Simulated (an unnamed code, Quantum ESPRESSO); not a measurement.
**HoHg (Pm-3m): what goes wrong in a phonon run**

Aim: a sound run on HoHg (Pm-3m), then inputs with one fault each.

Method: DFT PBEsol, scalar-relativistic, plane waves, PseudoDojo norm-conserving, 4f in core pseudopotentials, in Quantum ESPRESSO 7.5.

## Step 1: The starting structure

The structure is cubic, space group Pm-3m (No. 221). Conventional cell: a = 3.632 Å, b = 3.632 Å, c = 3.632 Å, α = 90.00°, β = 90.00°, γ = 90.00°. Ho has 8 Hg at 3.15 Å nearest. Nearest to Hg lie 8 Ho at 3.15 Å. Farther neighbours are not listed.

## Step 2: Self-consistent run for the response

Perturbation theory inherits every error of the wavefunctions, so the threshold is set near the limit of the arithmetic. Occupations are smeared.

scf.in reads:

```
 &control
    calculation='scf',
    prefix='x',
    outdir='./tmp',
    pseudo_dir='./pseudo',
    tprnfor=.true.,
    tstress=.true.,
 /
 &system
    ibrav=0,
    nat=2,
    ntyp=2,
    ecutwfc=58.0,
    input_dft='pbesol',
    occupations='smearing',
    smearing='mv',
    degauss=0.02,
 /
 &electrons
    conv_thr=1.0d-12,
    mixing_beta=0.7,
    electron_maxstep=100,
 /
ATOMIC_SPECIES
 Ho    164.9303  Ho.upf
 Hg    200.5920  Hg.upf
CELL_PARAMETERS angstrom
     3.631749024    0.000000000    0.000000000
     0.000000000    3.631749024    0.000000000
     0.000000000    0.000000000    3.631749024
ATOMIC_POSITIONS crystal
 Ho     0.500000000   0.500000000   0.500000000
 Hg     0.000000000   0.000000000   0.000000000
K_POINTS automatic
 8 8 8 0 0 0
```

Launch:

```
$ OMP_NUM_THREADS=1 mpirun -n 4 pw.x -nk 4 -in scf.in > scf.out
```

Log:

```text
[banners, grids, parts of the stress and lines that vanish by symmetry left out]
Program PWSCF v.7.5
     IMPORTANT: XC functional enforced from input :
     Exchange-correlation= PBESOL
                           (   1   4  10   8   0   0   0)
[...]
kinetic-energy cutoff     =      58.0000  Ry
     charge density cutoff     =     232.0000  Ry
     scf convergence threshold =      1.0E-12
[...]
Exchange-correlation= PBESOL
                           (   1   4  10   8   0   0   0)
[...]
48 Sym. Ops., with inversion, found
[...]
number of k points=    35  Marzari-Vanderbilt smearing, width (Ry)=  0.0200
[...]
End of self-consistent calculation
[...]
the Fermi energy is    14.6323 ev
!    total energy              =    -421.29629814 Ry
[...]
convergence has been achieved in  11 iterations
[...]
atom    1 type  1   force =     0.00000000    0.00000000    0.00000000
     atom    2 type  2   force =     0.00000000    0.00000000    0.00000000
     Total force =     0.000000     Total SCF correction =     0.000000
[...]
total   stress  (Ry/bohr**3)                   (kbar)     P=       -0.49
[...]
XML data file, charge density, pseudopotentials, collected wavefunctions

   JOB DONE.
```

Wall time 10 s (4 MPI ranks of Arm Neoverse V1, shared host).

Read from the output:

| Quantity | Value |
| --- | --- |
| volume per atom | 23.95 Å³ |
| pressure | -0.04900 GPa |
| gap on the k-mesh | 0 eV |

The cell stands at -0.049 GPa, close enough for phonons.

## Step 3: Zone-centre response

At q = 0 one unit cell holds all displacements; symmetry groups them into irreducible representations that are solved one by one. With smeared occupations no response to a homogeneous field can be asked.

ph.in reads:

```
phonons
 &inputph
    prefix='x',
    outdir='./tmp',
    fildyn='g.dyn',
    tr2_ph=1.0d-18,
    alpha_mix(1)=0.4,
    nmix_ph=8,
 /
0.000000000 0.000000000 0.000000000
```

Launch:

```
$ OMP_NUM_THREADS=1 mpirun -n 4 ph.x -nk 4 -in ph.in > ph.out
```

Log:

```text
[banners, grids, parts of the stress and lines that vanish by symmetry left out]
[banner, memory and clock lines left out]
Program PHONON v.7.5

     ./tmp/x.save/

     IMPORTANT: XC functional enforced from input :
     Exchange-correlation= PBESOL
                           (   1   4  10   8   0   0   0)
     Any further DFT definition will be discarded
     Please, verify this is what you really want

     G-vector sticks info

     Reading collected, re-writing distributed wavefunctions in ./tmp/

     Number and degeneracy of irreps per q-point
       N         xq(1)         xq(2)         xq(3)   N irreps
       1   0.000000000   0.000000000   0.000000000       2
        3   3

     Calculation of q =    0.0000000   0.0000000   0.0000000

     phonons

     bravais-lattice index     =            0
     lattice parameter (alat)  =       6.8630  a.u.
     unit-cell volume          =     323.2541 (a.u.)^3
     number of atoms/cell      =            2
     number of atomic types    =            2
     kinetic-energy cut-off    =      58.0000  Ry
     charge density cut-off    =     232.0000  Ry
     convergence threshold     =      1.0E-18
     beta                      =       0.4000
     number of iterations used =            8
     Exchange-correlation= PBESOL
                           (   1   4  10   8   0   0   0)

     celldm(1)=    6.86301  celldm(2)=    0.00000  celldm(3)=    0.00000
     celldm(4)=    0.00000  celldm(5)=    0.00000  celldm(6)=    0.00000

     crystal axes: (cart. coord. in units of alat)
               a(1) = (  1.0000  0.0000  0.0000 )
               a(2) = (  0.0000  1.0000  0.0000 )
               a(3) = (  0.0000  0.0000  1.0000 )

     reciprocal axes: (cart. coord. in units 2 pi/alat)
               b(1) = (  1.0000  0.0000  0.0000 )
               b(2) = (  0.0000  1.0000  0.0000 )
               b(3) = (  0.0000  0.0000  1.0000 )

     Atoms inside the unit cell:

     Cartesian axes

     site n.  atom      mass           positions (alat units)
        1  Ho    164.9303   tau(    1) = (    0.50000    0.50000    0.50000  )
        2  Hg    200.5920   tau(    2) = (    0.00000    0.00000    0.00000  )

     Computing dynamical matrix for
                    q = (   0.0000000   0.0000000   0.0000000 )

     49 Sym.Ops. (with q -> -q+G )

     G cutoff =  276.7946  (  19309 G-vectors)     FFT grid: ( 36, 36, 36)

     number of k points=    35  Marzari-Vanderbilt smearing, width (Ry)=  0.0200
                       cart. coord. in units 2pi/alat
        k(    1) = (   0.0000000   0.0000000   0.0000000), wk =   0.0039062
        k(    2) = (   0.0000000   0.0000000   0.1250000), wk =   0.0234375
        k(    3) = (   0.0000000   0.0000000   0.2500000), wk =   0.0234375
        [... further k-points left out ...]

     PseudoPot. # 1 for Ho read from file:
     ./pseudo/Ho.upf
     Pseudo is Norm-conserving + core correction, Zval = 11.0
     Using radial grid of 1866 points,  7 beta functions with:
                l(1) =   0
                l(2) =   0
                l(3) =   1
                l(4) =   1
                l(5) =   2
                l(6) =   2
                l(7) =   3

     PseudoPot. # 2 for Hg read from file:
     ./pseudo/Hg.upf
     Pseudo is Norm-conserving + core correction, Zval = 20.0
     Using radial grid of 1246 points,  7 beta functions with:
                l(1) =   0
                l(2) =   0
                l(3) =   1
                l(4) =   1
                l(5) =   2
                l(6) =   2
                l(7) =   3

     Mode symmetry, O_h (m-3m)  point group:

     Atomic displacements:
     There are    2 irreducible representations

     Representation     1      3 modes -  To be done

     Representation     2      3 modes -  To be done

     Alpha used in Ewald sum =   2.2000

     Representation #   1 modes #   1   2   3

     Self-consistent Calculation
      thresh= 1.000E-02 alpha_mix =  0.400 |ddv_scf|^2 =  1.560E-05
      thresh= 3.950E-04 alpha_mix =  0.400 |ddv_scf|^2 =  1.051E-07
      thresh= 3.242E-05 alpha_mix =  0.400 |ddv_scf|^2 =  1.339E-08
      thresh= 1.157E-05 alpha_mix =  0.400 |ddv_scf|^2 =  5.224E-10
      thresh= 2.286E-06 alpha_mix =  0.400 |ddv_scf|^2 =  5.256E-12
      thresh= 2.293E-07 alpha_mix =  0.400 |ddv_scf|^2 =  3.822E-13
      thresh= 6.182E-08 alpha_mix =  0.400 |ddv_scf|^2 =  1.258E-14
      thresh= 1.121E-08 alpha_mix =  0.400 |ddv_scf|^2 =  2.363E-16
      thresh= 1.537E-09 alpha_mix =  0.400 |ddv_scf|^2 =  8.938E-18
      thresh= 2.990E-10 alpha_mix =  0.400 |ddv_scf|^2 =  2.127E-19

     End of self-consistent calculation

     Convergence has been achieved

     Representation #   2 modes #   4   5   6

     Self-consistent Calculation
      thresh= 1.000E-02 alpha_mix =  0.400 |ddv_scf|^2 =  1.308E-06
      thresh= 1.144E-04 alpha_mix =  0.400 |ddv_scf|^2 =  5.324E-08
      thresh= 2.307E-05 alpha_mix =  0.400 |ddv_scf|^2 =  3.057E-09
      thresh= 5.529E-06 alpha_mix =  0.400 |ddv_scf|^2 =  1.958E-10
      thresh= 1.399E-06 alpha_mix =  0.400 |ddv_scf|^2 =  1.861E-12
      thresh= 1.364E-07 alpha_mix =  0.400 |ddv_scf|^2 =  9.723E-14
      thresh= 3.118E-08 alpha_mix =  0.400 |ddv_scf|^2 =  5.390E-15
      thresh= 7.342E-09 alpha_mix =  0.400 |ddv_scf|^2 =  3.131E-17
      thresh= 5.595E-10 alpha_mix =  0.400 |ddv_scf|^2 =  2.271E-18
      thresh= 1.507E-10 alpha_mix =  0.400 |ddv_scf|^2 =  1.251E-19

     End of self-consistent calculation

     Convergence has been achieved

     Number of q in the star =    1
     List of q in the star:
          1   0.000000000   0.000000000   0.000000000

     Diagonalizing the dynamical matrix

     q = (    0.000000000   0.000000000   0.000000000 )

 **************************************************************************
     freq (    1) =      -0.211822 [THz] =      -7.065607 [cm-1]
     freq (    2) =      -0.211822 [THz] =      -7.065607 [cm-1]
     freq (    3) =      -0.211822 [THz] =      -7.065607 [cm-1]
     freq (    4) =       2.629973 [THz] =      87.726467 [cm-1]
     freq (    5) =       2.629973 [THz] =      87.726467 [cm-1]
     freq (    6) =       2.629973 [THz] =      87.726467 [cm-1]
 **************************************************************************

     Mode symmetry, O_h (m-3m)  point group:

     freq (   1-   3) =         -7.1  [cm-1]   --> T_1u G_15  G_4- I
     freq (   4-   6) =         87.7  [cm-1]   --> T_1u G_15  G_4- I
```

Run time: 2.5 min. Hardware: 4 MPI ranks.

This step gave:

- largest acoustic frequency at the zone centre before the sum rule: -7.07 cm⁻¹
- highest optical zone-centre mode (no LO-TO term): 87.73 cm⁻¹
- lowest optical zone-centre mode: 87.73 cm⁻¹

The acoustic modes at Γ come out as far as 7.1 cm⁻¹ from zero, where they should vanish, a small numerical error.

## Step 4: Linear response at Γ: too few response iterations

A fault is put into the input on purpose.

It starts from a fresh copy of the ground state of step 2.

ph.in reads:

```
phonons
 &inputph
    prefix='x',
    outdir='./tmp',
    fildyn='b.dyn',
    tr2_ph=1.0d-18,
    alpha_mix(1)=0.4,
    nmix_ph=8,
    niter_ph=3,
 /
0.000000000 0.000000000 0.000000000
```

Log:

```text
[banners, grids, parts of the stress and lines that vanish by symmetry left out]
[banner, memory and clock lines left out]
Program PHONON v.7.5

[...]
Exchange-correlation= PBESOL
                           (   1   4  10   8   0   0   0)
[...]
kinetic-energy cut-off    =      58.0000  Ry
     charge density cut-off    =     232.0000  Ry
     convergence threshold     =      1.0E-18
[...]
Exchange-correlation= PBESOL
                           (   1   4  10   8   0   0   0)
[...]
q = (   0.0000000   0.0000000   0.0000000 )
     49 Sym.Ops. (with q -> -q+G )
     G cutoff =  276.7946  (  19309 G-vectors)     FFT grid: ( 36, 36, 36)
     number of k points=    35  Marzari-Vanderbilt smearing, width (Ry)=  0.0200
[...]
Mode symmetry, O_h (m-3m)  point group:
[...]
Representation #   1 modes #   1   2   3
[...]
End of self-consistent calculation

     No convergence has been achieved
```

It took 21 s on 4 MPI ranks.

The run stopped without converging: “No convergence has been achieved”.

The fault: too few response iterations.

The loop was cut before tr2_ph was met; niter_ph has to be raised, or the run recovered.

## Step 5: Ground state: a wrong count of atoms

scf.in, as its differences from that of step 2:

```diff
@@ -10,3 +10,3 @@
     ibrav=0,
-    nat=2,
+    nat=3,
     ntyp=2,
@@ -19,5 +19,5 @@
  &electrons
-    conv_thr=1.0d-12,
+    conv_thr=1.0d-10,
     mixing_beta=0.7,
-    electron_maxstep=100,
+    electron_maxstep=60,
  /
```

Launch:

```
$ OMP_NUM_THREADS=1 mpirun -n 4 pw.x -nk 4 -in scf.in > scf.out
```

Log:

```text
[banner, memory and clock lines left out]
Program PWSCF v.7.5

 %%%%%%%%%%%%%%%%%%%%%%%%%%%%%%%%%%%%%%%%%%%%%%%%%%%%%%%%%%%%%%%%%%%%%%%%%%%%%%
     Error in routine read_cards (3):
     wrong number of columns in ATOMIC_POSITIONS
 %%%%%%%%%%%%%%%%%%%%%%%%%%%%%%%%%%%%%%%%%%%%%%%%%%%%%%%%%%%%%%%%%%%%%%%%%%%%%%

     stopping ...
[abort message of the MPI launcher left out]
[abort message of the MPI launcher left out]
```

Run time: 0.52 s. Hardware: 4 MPI ranks.

The program refused the input: “Error in routine read_cards (3): wrong number of columns in ATOMIC_POSITIONS”.

The fault: a wrong count of atoms.

The count has to match the list of positions.

## Step 6: Outcome

* Too few response iterations (ph.x): not converged: No convergence has been achieved
* A wrong count of atoms (pw.x): refused: Error in routine read_cards (3): wrong number of columns in ATOMIC_POSITIONS

What this shows: An error message ends the chain for a wrong count of atoms. With too few response iterations the run ends without a converged result.

[Host names and launcher messages were left out of these logs when they were recorded.]

[Logs are printed without paths, hosts, clocks, repeated set-up lines and the standing remarks that a program may print on its own settings, such as how far it seeks lower states.]

[Hosts, paths, dates, database ids (printed as entryN), source tags and the programs' standing remarks are cut or masked in the printed files.]
